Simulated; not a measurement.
# MnSb: convergence and level of theory in optics

Settings are changed, step by step, from a base run on MnSb. The cell comes from an older database entry, whose edges can differ from later determinations, mostly by under a per cent.

Calculated with an electronic-structure code; DFT, PBE, plane-wave PAW, default files, scalar-relativistic, independent-particle optical response without local fields.

The database entry behind the starting cell differs from later determinations by our own check (a about 0.5 % long), so it need not match the best structure at ambient conditions.

## 1. The structure

It takes space group P6_3/mmc (No. 194, hexagonal). The conventional cell has a = 4.150 Å, b = 4.150 Å, c = 5.780 Å, α = 90.00°, β = 90.00°, γ = 120.00°. Nearest to Sb lie 6 Mn at 2.80 Å. Nearest to Mn lie 6 Sb at 2.80 Å and 2 Mn at 2.89 Å. Farther neighbours are not listed.

As a file:

```cif
data_structure
_symmetry_space_group_name_H-M 'P 1'
_symmetry_Int_Tables_number 1
_cell_length_a 4.1500
_cell_length_b 4.1500
_cell_length_c 5.7800
_cell_angle_alpha 90.000
_cell_angle_beta 90.000
_cell_angle_gamma 120.000
_cell_volume 86.21
loop_
_atom_site_label
_atom_site_type_symbol
_atom_site_fract_x
_atom_site_fract_y
_atom_site_fract_z
_atom_site_occupancy
Sb1 Sb 0.66667 0.33333 0.75000 1
Sb2 Sb 0.33333 0.66667 0.25000 1
Mn3 Mn 0.00000 0.00000 0.50000 1
Mn4 Mn 0.00000 0.00000 0.00000 1
```

## 2. Spectrum

With the density converged, the vertical transitions are summed over the zone.

input.yaml reads:

```yaml
crystal:
  lattice:
    - [4.15, 0.0, 0.0]
    - [-2.075, 3.5940054257, 0.0]
    - [0.0, 0.0, 5.78]
  atoms:
    - { symbol: Sb, position: [0.6666666667, 0.3333333333, 0.75] }
    - { symbol: Sb, position: [0.3333333333, 0.6666666667, 0.25] }
    - { symbol: Mn, position: [0.0, 0.0, 0.5], spin: 4.0 }
    - { symbol: Mn, position: [0.0, 0.0, 0.0], spin: 4.0 }
magnetization:
  spin_polarized: true
kpoints:
  mp_grid: { grid: [8, 8, 5] }
scf:
  occupations: { method: fermi_dirac, width: 0.05 }
hamiltonian:
  xc: pbe
  pseudopotentials: { kind: paw }
output:
  optics:
    e_range: [0, 20]
    de: 0.05
    sigma: 0.1
    drude_damping: 0.05
    nscf_kmesh: { grid: [9, 9, 6] }
    bands: { spectra_wanted_up_to: 20 }
```

Started as:

```sh
$ dft run input.yaml --threads 4 --pin off --max-ram 8192MiB --backend cpu --events-out ev --progress --plain --runs-dir out
```

Numbers of over 12 decimals in the logs are rounded to 6 here.

The log of the run:

```text
[...]
Crystal: 4 atoms, lattice volume = 86.209 Å³
Basis set: ecut = 420 eV, 1657 PW (Γ)
Bands: 41, of which v1, the nominal top of the filled ones, is band 30 counted from 1 (29 counted from 0)
[...]
Space group: P63/mmc (ITA 194), of the structure as read, at distance tolerance 4.4e-5 Å
[...]
k-points: 30 of 320
[...]
SCF 1 converged in 16 iterations: F = -20766.642806 eV  dr2 = 6.73e-13
[...]
SCF converged after 16 iterations
Magnetization: 6.7658 μB (33.3829 up, 26.6171 down)
[...]
Free energy (F): -20766.642806 eV
[...]
Fermi energy:    12.054441 eV
[...]
(head of the table of spectra)
# intraband_term = drude
# n_periodic_directions = 3
# eps1_interband_at_0(xx yy zz xy xz yz) = 116.501305 116.501305 94.694629 0.000000 0.000000 0.000000
# eps1_interband_at_0_completed(xx yy zz) = 116.580686 116.580686 94.774364
# k_sum = mesh_cells
# eps2_relative_error = 0.0020
# drude_weight_relative_error = 0.0066
# eps1_interband_at_0_relative_error = 0.0249
# f_sum_interband_n_eff(xx yy zz) = 35.160500 35.160500 34.704381
# f_sum_interband_n_eff_momentum_only(xx yy zz) = 17.530848 17.530848 17.541900
# fermi_ev = 12.067666
# fermi_mp_grid = 9 9 6
# fermi_mp_shift = 0 0 0
# occupation_method = fermi_dirac
# smearing_width_ev = 5e-2
# drude_damping_ev = 5e-2
# drude_plasma_energy_squared_ev2(xx yy zz xy xz yz) = 22.373073 22.373073 27.495420 0.000000 0.000000 0.000000
# drude_plasma_energy_ev(xx yy zz) = 4.730018 4.730018 5.243608
# f_sum_intraband_n_eff(xx yy zz) = 1.398832 1.398832 1.719097
# f_sum_n_eff(xx yy zz) = 36.559333 36.559333 36.423478 of n_electrons = 60.000000
```

The job ended after 3 min (4 threads of Arm Neoverse V1, shared host; peak memory 2.5 GiB).

This step gave:

```
magnetization                                                : 6.766 μB
absolute magnetization                                       : 7.617 μB
site moments                                                 : -0.1216, -0.1216, 3.454, 3.454 μB
main peak of the optical conductivity above 1 eV, first axis : 4.240 eV
centre of weight of the strongest loss peak in the window    : 16.33 eV
Drude plasma energy, first axis                              : 4.730 eV
bands summed                                                 : 85
spectra valid up to                                          : 30.95 eV
program's estimate of the k-sum error in Im epsilon          : 0.2 %
electrons in the f-sum                                       : 36.56
```

The Im ε has structure finer than the step of the table below, so its rows give means over 0.5 eV, whole bins alone (the curve runs from 0.3 to 20 eV). Peaks (eV: height): E ∥ z 1.65: 21.4, 4.45: 14.2.

The Im ε by photon energy; means over each step:

```csv
photon energy (eV),E ∥ x or y,E ∥ z
1.0,35.2,27.8
1.5,21.0,19.0
2.0,15.8,14.1
2.5,14.4,11.8
3.0,14.6,11.9
3.5,12.6,12.0
4.0,11.3,12.9
4.5,9.55,13.5
5.0,7.22,7.48
5.5,5.33,4.75
6.0,4.28,5.11
6.5,4.34,4.86
7.0,5.79,4.29
7.5,4.38,3.32
8.0,3.62,2.77
8.5,2.92,3.05
9.0,2.35,2.51
9.5,1.99,2.14
10.0,1.63,1.82
10.5,1.44,1.55
11.0,1.23,1.44
11.5,1.06,1.25
12.0,0.917,1.05
12.5,0.842,0.930
13.0,0.725,0.830
13.5,0.608,0.778
14.0,0.579,0.727
14.5,0.578,0.623
15.0,0.536,0.609
15.5,0.507,0.497
16.0,0.447,0.460
16.5,0.409,0.421
17.0,0.396,0.407
17.5,0.345,0.396
18.0,0.312,0.358
18.5,0.322,0.301
19.0,0.321,0.260
19.5,0.305,0.230
```

## 3. Functional LDA

The cell stays as it is, so only the potential changes with the functional.

This step: DFT, LDA, plane-wave PAW, default files, scalar-relativistic, independent-particle optical response without local fields.

Changes to input.yaml since step 2:

```diff
@@ -17,3 +17,3 @@
 hamiltonian:
-  xc: pbe
+  xc: lda
   pseudopotentials: { kind: paw }
```

The log of the run:

```text
[...]
Crystal: 4 atoms, lattice volume = 86.209 Å³
Basis set: ecut = 420 eV, 1657 PW (Γ)
Bands: 41, of which v1, the nominal top of the filled ones, is band 30 counted from 1 (29 counted from 0)
[...]
k-points: 30 of 320
[...]
SCF 1 converged in 16 iterations: F = -20353.223541 eV  dr2 = 7.64e-13
[...]
SCF converged after 16 iterations
Magnetization: 6.5469 μB (33.2734 up, 26.7266 down)
[...]
Free energy (F): -20353.223541 eV
[...]
Fermi energy:    11.650768 eV
[...]
(head of the table of spectra)
# intraband_term = drude
# n_periodic_directions = 3
[...]
# eps1_interband_at_0_completed(xx yy zz) = 129.270558 129.270558 83.199460
# k_sum = mesh_cells
# eps2_relative_error = 0.0019
# drude_weight_relative_error = 0.0102
# eps1_interband_at_0_relative_error = 0.0137
# f_sum_interband_n_eff(xx yy zz) = 35.371775 35.371775 34.927201
# f_sum_interband_n_eff_momentum_only(xx yy zz) = 17.667208 17.667208 17.678204
# fermi_ev = 11.662104
# fermi_mp_grid = 9 9 6
# fermi_mp_shift = 0 0 0
# occupation_method = fermi_dirac
# smearing_width_ev = 5e-2
# drude_damping_ev = 5e-2
[...]
# drude_plasma_energy_ev(xx yy zz) = 4.651934 4.651934 5.147915
# f_sum_intraband_n_eff(xx yy zz) = 1.353029 1.353029 1.656925
# f_sum_n_eff(xx yy zz) = 36.724804 36.724804 36.584126 of n_electrons = 60.000000
```

Wall time 3 min (4 threads); peak memory 2.5 GiB; 12 min of CPU time.

This step gave:

```
magnetization                                                : 6.547 μB
absolute magnetization                                       : 7.238 μB
site moments                                                 : -0.1038, -0.1038, 3.309, 3.309 μB
main peak of the optical conductivity above 1 eV, first axis : 3.875 eV
centre of weight of the strongest loss peak in the window    : 16.32 eV
Drude plasma energy, first axis                              : 4.652 eV
spectra valid up to                                          : 30.94 eV
program's estimate of the k-sum error in Im epsilon          : 0.19 %
electrons in the f-sum                                       : 36.72
```

The runs together, line E ∥ x or y. The Im ε, E ∥ x or y by photon energy; read off at these points:

```csv
photon energy (eV),base run,functional LDA
1,36.4,36.0
2,15.3,16.2
3,15.0,15.8
4,11.6,12.1
5,7.22,6.85
6,4.25,4.04
7,6.04,6.23
8,3.67,3.55
9,2.34,2.34
10,1.58,1.68
11,1.23,1.21
12,0.911,0.914
13,0.721,0.712
14,0.580,0.594
15,0.532,0.533
16,0.444,0.456
17,0.398,0.397
18,0.309,0.317
19,0.321,0.322
20,0.273,0.268
```

The conductivity's main peak above 1 eV goes from 4.24 to 3.88 eV, the Drude plasma energy along the first axis goes from 4.73 to 4.65 eV and the centre of weight of the strongest loss peak stays at 16.3 eV, at about the same cost.

## 4. Outcome

```json
{
 "main peak of the optical conductivity above 1 eV, first axis": "4.24 eV",
 "Drude plasma energy, first axis": "4.73 eV",
 "centre of weight of the strongest loss peak in the window, first axis": "16.3 eV"
}
```

What this shows: The Drude plasma energy along the first axis moves in “functional LDA” (-2 %). Along x the bare Drude plasma energy is 4.7 eV; Re ε first rises through zero at 2.37 eV, far lower, because interband transitions screen the carriers. Im ε is 15 there, so the loss peak at that energy is weak. In the base run ε includes the program's bounded estimate of what the bands above those summed add. The carriers' damping of 0.05 eV is typed, not computed; at 0.8 eV the carriers give 5 % of Im ε along the first axis; the rest comes from the sum over bands, which at low energy also holds close bands and the noise of the mesh. Spin-orbit coupling is left out although heavy atoms are present. The magnetic state comes from one start and need not be the lowest. The Fermi-Dirac width of 0.05 eV acts as an electron temperature of 580 K in the carriers' term.

[Logs are printed without paths, hosts, clocks, repeated set-up lines and the standing remarks that a program may print on its own settings, such as how far it seeks lower states.]

[Hosts, paths, dates, database ids (printed as entryN), source tags and the programs' standing remarks are cut or masked in the printed files.]
